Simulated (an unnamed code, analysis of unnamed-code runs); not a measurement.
## Charge state 0 of N_C in C (Fd-3m)

Aim: the structure, spin and electronic states of N_C in C (Fd-3m) with charge 0. The model is a cell of 216 host atoms with 1 C taken out and 1 N put in.

Main program and level: unnamed code; plane-wave PAW DFT, LDA; relaxation and single points of a defect supercell.

## (1) Set-up

The cell holds 216 atoms: 215 C and 1 N. Its edges and angles: a = 10.595 Å, b = 10.595 Å, c = 10.595 Å, α = 90.0°, β = 90.0°, γ = 90.0°. It derives from C (space group Fd-3m). Nearest the centre at fractional (0.417, 0.417, 0.417): N109 at 0.00 Å, C106 at 1.53 Å, C108 at 1.53 Å, C107 at 1.53 Å, C105 at 1.53 Å, C110 at 2.50 Å, C111 at 2.50 Å, C112 at 2.50 Å.

Screening for the image-charge correction: ε∞ = 5.87, ε0 = 5.87, from a response run on this crystal (DFPT, PBEsol) at that run's own cell.

The cell's shortest repeat is 10.6 Å.

The run is spin-polarised, with the moment locked to 1 μB.

## (2) Geometry, LDA

Each atom starts 0.05 Å or so off its site in a random direction: a symmetric start keeps its symmetry, and would miss off-centre moves and Jahn–Teller distortions. Forces are taken at the zone centre alone. The electron count is odd, so at least one spin is unpaired; this run locks the moment at 1 μB.

Input file q0_M1.relax_smeared/input.yaml:

```yaml
crystal:
  lattice:
    - [3.53172939, 0.0, 0.0]
    - [0.0, 3.53172939, 0.0]
    - [0.0, 0.0, 3.53172939]
  atoms:
    - { symbol: C, position: [0.0, 0.0, 0.0] }
    - { symbol: C, position: [0.0, 0.5, 0.5] }
    - { symbol: C, position: [0.5, 0.0, 0.5] }
    - { symbol: C, position: [0.5, 0.5, 0.0] }
    - { symbol: C, position: [0.25, 0.25, 0.25] }
    - { symbol: C, position: [0.25, 0.75, 0.75] }
    - { symbol: C, position: [0.75, 0.25, 0.75] }
    - { symbol: C, position: [0.75, 0.75, 0.25] }
  supercell: [3, 3, 3]
  defects: [{ substitution: { at: 108, symbol: "N" } }]
basis:
  ecutwfc: 420
  xc_grid: 2
hamiltonian:
  xc: lda
kpoints:
  mp_grid: { grid: [1, 1, 1] }
magnetization:
  spin_polarized: true
  initial_magnetization: 1
  spin_locking: { lock_magnetization: hard }
scf:
  occupations: { method: fermi_dirac, width: 0.01 }
  max_iter: 60
output:
  forces: true
  charged_corrections: { epsilon: 5.87, static_epsilon: 5.87 }
relax:
  f_tol: 0.01
  max_steps: 80
  random_displacement: { amplitude: 0.05, seed: 8 }
checkpoint:
  write: "../q0_M1.relax_smeared.run"
  compress: false
  write_wavefunctions: true
  write_every: 100000
```

Launch:

```
> dft run input.yaml --threads 4 --pin off --max-ram 18841MiB --backend cpu --events-out ev --progress --plain --runs-dir out
```

Numbers of over 12 decimals in the logs are rounded to 6 here.

The program printed:

```text
[... repeated set-up lines and file paths are left out, and long positions are rounded to six places ...]
Engine: dft, aarch64-unknown-linux-gnu
Pseudopotentials: kind: paw
Pseudopotential: C, paw, valence charge 4, recommended cutoff 420 eV (normal), C.paw
Pseudopotential: N, paw, valence charge 5, recommended cutoff 420 eV (normal), N.paw
Functional definition: SPW92
  exchange = slater_x
  correlation = pw_c
Crystal: 216 atoms, lattice volume = 1189.395 Å³
Basis set: ecut = 420 eV, 23127 PW (Γ), exchange–correlation on 144×144×144 points (8 copies of the dense FFT grid, shifted against one another)
Bands: 649, of which v1, the nominal top of the filled ones, is band 433 counted from 1 (432 counted from 0)
Symmetry: 1 space group operations
k-points: 1
Non-local potential: C, projectors of the file, l = 0: 2, l = 1: 2, l = 2: 1
Non-local potential: N, projectors of the file, l = 0: 2, l = 1: 2, l = 2: 1
PAW form: soft (Blöchl's): semilocal exchange-correlation on the pseudo side does not see the compensation charge
PAW frozen core: C, regenerated for the run's functional, and the local potential with it (the file was generated under x = pbe(κ = 0.804, μ = 0.219515), c = pbe(β = 0.066725))
PAW frozen core: N, regenerated for the run's functional, and the local potential with it (the file was generated under x = pbe(κ = 0.804, μ = 0.219515), c = pbe(β = 0.066725))
PAW one-centre angular grid: C, 110 points (default); XC on 64 Gauss nodes
PAW one-centre angular grid: N, 110 points (default); XC on 64 Gauss nodes
Initial density: superposition of atomic densities (chi_scale 0.1, normalization cell, long waves kept (reshape's long-wave potential 0.20 eV rms))
Starting moments: Σ|m| = 1 μB on 216 of 216 sites
Initial wavefunctions: pseudopotential atomic-orbital guess
Functional: x = slater, c = lda
SCF iter   1: F=—  HF=-52674.278235 eV  |F-HF|=—  |Δ(HF+E_count)|=         —  Δρ=7.57e-2 (↑7.55e-2 ↓7.57e-2)  dr2=2.04e2  dr2_m=3.30e-3  M=1.000 μB ∫|m|=1.000 μB  β_m=0.30  ethr=3.10e-3  ⟨swp⟩=5.0  Hψ=5262  notcnv=0  defer=214
preconditioner: auto → Resta (q_TF=auto, 2.587 Å⁻¹)  ε∞=4.3  [insulator: Δε(μ)=0.069 eV  Ē_g=17.332 eV  σ=0.010 eV  W_gap=0.94  n_scr=364 (ndim 8)  ℏωp=31.7 eV  f_vac=0.000  D(μ)=6.50/eV (n_scr^D=18)  ε∞_Penn≈4.3]
spin=Collinear: Resta preconditioning applied to the charge; magnetization (m = ρ↑ − ρ↓) channel mixes plain (no charge-response kernel on spin).
SCF iter   2: F=—  HF=-52639.748701 eV  |F-HF|=—  |Δ(HF+E_count)|=    3.45e1  Δρ=5.45e-2 (↑5.43e-2 ↓5.45e-2)  dr2=1.05e2  dr2_m=5.04e-3  M=1.000 μB ∫|m|=1.004 μB  β_m=0.65  ethr=3.10e-3  ⟨swp⟩=3.0  Hψ=2376  notcnv=0  defer=416
SCF iter   3: F=—  HF=-52598.925446 eV  |F-HF|=—  |Δ(HF+E_count)|=    4.08e1  Δρ=5.19e-3 (↑5.09e-3 ↓5.19e-3)  dr2=8.37e-1  dr2_m=3.16e-3  M=1.000 μB ∫|m|=1.063 μB  β_m=0.65  ethr=3.10e-3  ⟨swp⟩=4.5  Hψ=1795  notcnv=0  defer=416
SCF iter   4: F=—  HF=-52598.880722 eV  |F-HF|=—  |Δ(HF+E_count)|=   4.47e-2  Δρ=2.39e-3 (↑2.39e-3 ↓2.19e-3)  dr2=1.16e-1  dr2_m=1.93e-3  M=1.000 μB ∫|m|=1.057 μB  β_m=0.76  ethr=9.68e-5  ⟨swp⟩=3.0  Hψ=2384  notcnv=0  defer=420
SCF iter   5: F=—  HF=-52598.913481 eV  |F-HF|=—  |Δ(HF+E_count)|=   3.28e-2  Δρ=6.54e-4 (↑6.54e-4 ↓6.36e-4)  dr2=1.32e-2  dr2_m=4.41e-5  M=1.000 μB ∫|m|=1.048 μB  β_m=0.75  ethr=1.34e-5  ⟨swp⟩=4.5  Hψ=1777  notcnv=0  defer=420
SCF iter   6: F=—  HF=-52598.913702 eV  |F-HF|=—  |Δ(HF+E_count)|=   2.20e-4  Δρ=1.30e-4 (↑1.30e-4 ↓1.13e-4)  dr2=4.93e-4  dr2_m=1.03e-5  M=1.000 μB ∫|m|=1.049 μB  β_m=0.79  ethr=1.53e-6  ⟨swp⟩=2.0  Hψ=1756  notcnv=0  defer=420
SCF iter   7: F=—  HF=-52598.915713 eV  |F-HF|=—  |Δ(HF+E_count)|=   2.01e-3  Δρ=3.07e-5 (↑3.07e-5 ↓2.51e-5)  dr2=1.91e-5  dr2_m=1.10e-6  M=1.000 μB ∫|m|=1.050 μB  β_m=0.82  ethr=5.69e-8  ⟨swp⟩=2.0  Hψ=1911  notcnv=0  defer=420
SCF iter   8: F=—  HF=-52598.915715 eV  |F-HF|=—  |Δ(HF+E_count)|=   2.46e-6  Δρ=6.73e-6 (↑6.73e-6 ↓5.93e-6)  dr2=1.34e-6  dr2_m=4.23e-8  M=1.000 μB ∫|m|=1.050 μB  β_m=0.82  ethr=2.89e-10  ⟨swp⟩=4.0  Hψ=3038  notcnv=0
SCF iter   9: F=-52598.915715 eV  HF=-52598.915715 eV  |F-HF|=1.69e-8  |Δ(HF+E_count)|=   5.13e-8  Δρ=1.05e-6 (↑1.05e-6 ↓9.79e-7)  dr2=3.55e-8  dr2_m=1.11e-9  M=1.000 μB ∫|m|=1.050 μB  ethr=1.55e-10  ⟨swp⟩=3.0  Hψ=2348  notcnv=0
SCF 1 converged in 9 iterations: F = -52598.915715 eV  dr2 = 3.55e-8
  greatest PAW one-centre occupation: 0.819 electrons in one spin orbital (limit 2), on the N atom at site 108 (counted from 0), in its partial waves of l = 0
relax step   1: F+E_penalty+E_count = -52598.91571499 eV  Δ(F+E_penalty+E_count) = +0.000e0 eV  max|allowed force component| = 4.043e0 eV/Å  Δτ_max = 0.0000 Å  (9 SCF iters, dr2 threshold 2.50e-6 eV, accepted)
[... the SCF cycles and remarks between the steps are left out from here to the last step ...]
relax step   2: F+E_penalty+E_count = -52608.95491857 eV  Δ(F+E_penalty+E_count) = -1.004e1 eV  max|allowed force component| = 1.745e0 eV/Å  Δτ_max = 0.0693 Å  (5 SCF iters, dr2 threshold 1.00e-4 eV, accepted)
relax step   3: F+E_penalty+E_count = -52611.34117435 eV  Δ(F+E_penalty+E_count) = -2.386e0 eV  max|allowed force component| = 1.801e0 eV/Å  Δτ_max = 0.2000 Å  (6 SCF iters, dr2 threshold 1.00e-4 eV, accepted)
relax step   4: F+E_penalty+E_count = -52611.83710456 eV  Δ(F+E_penalty+E_count) = -4.959e-1 eV  max|allowed force component| = 4.638e-1 eV/Å  Δτ_max = 0.0760 Å  (6 SCF iters, dr2 threshold 1.00e-4 eV, accepted)
relax step   5: F+E_penalty+E_count = -52611.86902571 eV  Δ(F+E_penalty+E_count) = -3.192e-2 eV  max|allowed force component| = 3.481e-1 eV/Å  Δτ_max = 0.0344 Å  (5 SCF iters, dr2 threshold 1.43e-5 eV, accepted)
relax step   6: F+E_penalty+E_count = -52611.87464620 eV  Δ(F+E_penalty+E_count) = -5.620e-3 eV  max|allowed force component| = 4.738e-2 eV/Å  Δτ_max = 0.0101 Å  (4 SCF iters, dr2 threshold 8.04e-6 eV, accepted)
relax step   7: F+E_penalty+E_count = -52611.87498270 eV  Δ(F+E_penalty+E_count) = -3.365e-4 eV  max|allowed force component| = 1.596e-2 eV/Å  Δτ_max = 0.0027 Å  (5 SCF iters, dr2 threshold 1.40e-7 eV, accepted)
SCF iter   1: F=—  HF=-52611.873023 eV  |F-HF|=—  |Δ(HF+E_count)|=         —  Δρ=4.50e-5 (↑4.50e-5 ↓3.46e-5)  dr2=3.95e-5  dr2_m=3.38e-6  M=1.000 μB ∫|m|=1.092 μB  β_m=0.30  ethr=3.36e-8  ⟨swp⟩=5.0  Hψ=3008  notcnv=0  defer=420
SCF iter   2: F=—  HF=-52611.875016 eV  |F-HF|=—  |Δ(HF+E_count)|=   1.99e-3  Δρ=2.97e-5 (↑2.97e-5 ↓2.27e-5)  dr2=1.37e-5  dr2_m=1.59e-6  M=1.000 μB ∫|m|=1.092 μB  β_m=0.52  ethr=4.57e-9  ⟨swp⟩=2.0  Hψ=1996  notcnv=0  defer=420
SCF iter   3: F=—  HF=-52611.875013 eV  |F-HF|=—  |Δ(HF+E_count)|=   2.99e-6  Δρ=7.02e-6 (↑7.02e-6 ↓5.90e-6)  dr2=5.87e-7  dr2_m=1.03e-7  M=1.000 μB ∫|m|=1.092 μB  β_m=0.61  ethr=1.58e-9  ⟨swp⟩=2.5  Hψ=1744  notcnv=0  defer=420
iter 4 did not close the SCF: its close was put off for a magnetic moment that had not settled (scf_convergence_deferred on its scf_iter line)
SCF iter   4: F=-52611.875013 eV  HF=-52611.875013 eV  |F-HF|=7.23e-9  |Δ(HF+E_count)|=   8.50e-8  Δρ=1.02e-6 (↑9.86e-7 ↓1.02e-6)  dr2=2.15e-8  dr2_m=2.14e-9  M=1.000 μB ∫|m|=1.092 μB  β_m=0.70  ethr=1.16e-11  ⟨swp⟩=4.0  Hψ=3066  notcnv=0
SCF iter   5: F=-52611.875013 eV  HF=-52611.875013 eV  |F-HF|=7.35e-10  |Δ(HF+E_count)|=   2.79e-9  Δρ=2.57e-7 (↑2.23e-7 ↓2.57e-7)  dr2=1.84e-9  dr2_m=1.35e-10  M=1.000 μB ∫|m|=1.092 μB  ethr=2.49e-12  ⟨swp⟩=1.0  Hψ=3049  notcnv=0
SCF 8 converged in 5 iterations: F = -52611.875013 eV  dr2 = 1.84e-9
relax step   8: F+E_penalty+E_count = -52611.87501275 eV  Δ(F+E_penalty+E_count) = -3.004e-5 eV  max|allowed force component| = 6.158e-3 eV/Å  Δτ_max = 0.0015 Å  (5 SCF iters, accepted)
NSCF: frozen V_eff on 1 k-points
the band table was solved once a step of the walk had ended and its energy, with any forces and stress, was formed, with the checks that follow a solve (5192 applications of the Hamiltonian). They found nothing against the state; [...]
SCF converged after 5 iterations
Magnetization: 1.0000 μB (433.0000 up, 432.0000 down)
Absolute magnetization: 1.0931 μB (∫|ρ↑−ρ↓|, with the PAW one-centre terms)
Spin contamination: 0.0016 ħ² per cell (⟨S²⟩ above its minimum at these occupations)
Per-site moments (μB) at R_I (Å): [(2.6428996534113426e-5, 0.630123), (7.706144562969685e-5, 0.630670), (7.706569602160137e-5, 0.630666), [... 213 left out ...]
Free energy (F): -52611.875013 eV
Harris-Foulkes:  -52611.875013 eV  (|F-HF|=7.35e-10)
Internal energy: -52611.875013 eV  (E = F + TS)
E sigma→0 (E₀):  -52611.875013 eV
Fermi energy:    16.493642 (↑ 16.938091, ↓ 15.238338) eV
--- Per-component energies (eV) ---
  E_band       = 3895.643870
  E_kinetic    = 20196.842482
  E_local      = -13320.269756  (includes V_loc(G=0)·N_el)
  E_nonlocal   = 6043.014744
  E_hartree    = 2864.430131
  E_xc         = -10509.914691
  E_vxc        = -13087.387653  (∫ρ·V_xc dr)
  E_paw        = -19868.753275  (= ΣΔE_a)
  E_vpaw       = -1665.418165  (= ΣTr[D̂ρ^β])
  E_aug_tail   = 0.001950  (compensation charges beyond the density's cutoff)
  E_ewald      = -38030.815630
  E_core_change = 13.589032  (= ΣΔE_core)
  E_smearing   = -0.000000  (= −TS)
  E_closure    = 0.000000  (closes the sum)
  Σ components = -52611.875013   (vs F -52611.875013, Δ=0.00e0)
--- Forces (eV/Å), atoms counted from 1 ---
  atom   1  C     -0.00041773    -0.00039957     0.00021384
  atom   2  C      0.00010906    -0.00082801    -0.00002972
  [... 36 atoms left out ...]
  atom  39  C     -0.00010514    -0.00173988     0.00106235
  atom  40  C      0.00023452     0.00100006    -0.00212806
  [... 64 atoms left out ...]
  atom 105  C     -0.00185936     0.00065980     0.00278838
  atom 106  C     -0.00464719    -0.00138758    -0.00047602
  atom 107  C      0.00042682    -0.00435694     0.00116370
  atom 108  C     -0.00399928    -0.00247388     0.00188260
  atom 109  N      0.00615822     0.00614036    -0.00483851
  atom 110  C      0.00341246    -0.00054681    -0.00143173
  atom 111  C     -0.00023743     0.00247324    -0.00087848
  atom 112  C      0.00046920    -0.00081622     0.00292754
  [... 104 atoms left out ...]
  max |Σ_I F_I| component: 2.19e-5 eV/Å
--- Band table (eV) ---
  k-point 0 ↑: bands = ["-8.2618", "-7.6500", "-7.0998", "-7.0998", [... 641 left out ...] "24.3934", "24.4117", "24.4117", "24.4152"]
  k-point 0 ↓: bands = ["-8.2316", "-7.5915", "-7.0981", "-7.0980", [... 641 left out ...] "24.4167", "24.4180", "24.4181", "24.4193"]
--- Relaxed structure (8 steps of the walk, 8 accepted, 0 SCFs on fresh bases) ---
  F+E_penalty+E_count = -52611.87501275 eV   max|allowed force component| = 6.158e-3 eV/Å
  atoms:
    - { symbol: C, position: [-0.000297, -6.8563255668243084e-6, 0.000220] }
    - { symbol: C, position: [-0.000356, 0.166699, 0.166952] }
    [... 36 atoms left out ...]
    - { symbol: C, position: [0.247522, 0.415633, 0.585621] }
    - { symbol: C, position: [0.250801, 0.581552, 0.416379] }
    [... 64 atoms left out ...]
    - { symbol: C, position: [0.331257, 0.331542, 0.337633] }
    - { symbol: C, position: [0.331265, 0.495796, 0.501889] }
    - { symbol: C, position: [0.495503, 0.331555, 0.501884] }
    - { symbol: C, position: [0.512449, 0.512736, 0.320699] }
    - { symbol: N, position: [0.404419, 0.404710, 0.428720] }
    - { symbol: C, position: [0.416766, 0.581557, 0.582348] }
    - { symbol: C, position: [0.581266, 0.417056, 0.582346] }
    - { symbol: C, position: [0.584707, 0.584998, 0.414488] }
    [... 104 atoms left out ...]
```

It took 4.5 min on 4 threads of Arm Neoverse V2, shared host; peak memory 4.4 GiB.

Step by step:

```csv
step,energy less that of the first step (eV),largest force component (eV/Å)
1,0.0000,4.0429
2,-10.0392,1.7454
3,-12.4255,1.8008
4,-12.9214,0.4638
5,-12.9533,0.3481
6,-12.9589,0.0474
7,-12.9593,0.0160
8,-12.9593,0.0062
```

The atoms that moved most (Å, from the sites as typed, ahead of the random displacement, the mean shift of all atoms taken out):

```csv
atom,dx,dy,dz,length
C108,0.136,0.136,-0.136,0.235
N109,-0.126,-0.126,0.126,0.218
C107,-0.044,-0.018,0.018,0.051
C105,-0.018,-0.018,0.044,0.051
C106,-0.018,-0.044,0.018,0.051
C112,0.018,0.018,-0.025,0.036
C103,0.018,0.025,-0.018,0.036
C102,0.025,0.018,-0.018,0.036
```

The largest force component ends at 0.0062 eV/Å, within the tolerance of 0.01 eV/Å. The energy fell by 12.96 eV, counted from the randomly displaced start.

Neighbours of N109 at the end:

```csv
atom,distance (Å)
C107,1.460
C106,1.461
C105,1.461
C108,1.982
C86,2.354
C16,2.354
C39,2.354
C31,2.485
C40,2.485
C88,2.485
C78,2.485
C111,2.485
C110,2.485
```

[end of part 1 of 2]

[Logs are printed without paths, hosts, clocks, repeated set-up lines and the standing remarks that a program may print on its own settings, such as how far it seeks lower states.]

[Hosts, paths, dates, database ids (printed as entryN), source tags and the programs' standing remarks are cut or masked in the printed files.]

[A defect's name tells the site on which it was built; relaxed atoms can leave that site.]

[For some hosts the program warned that the k-mesh of the response run may be too coarse for force constants and the static dielectric constant; such warnings are not shown here.]
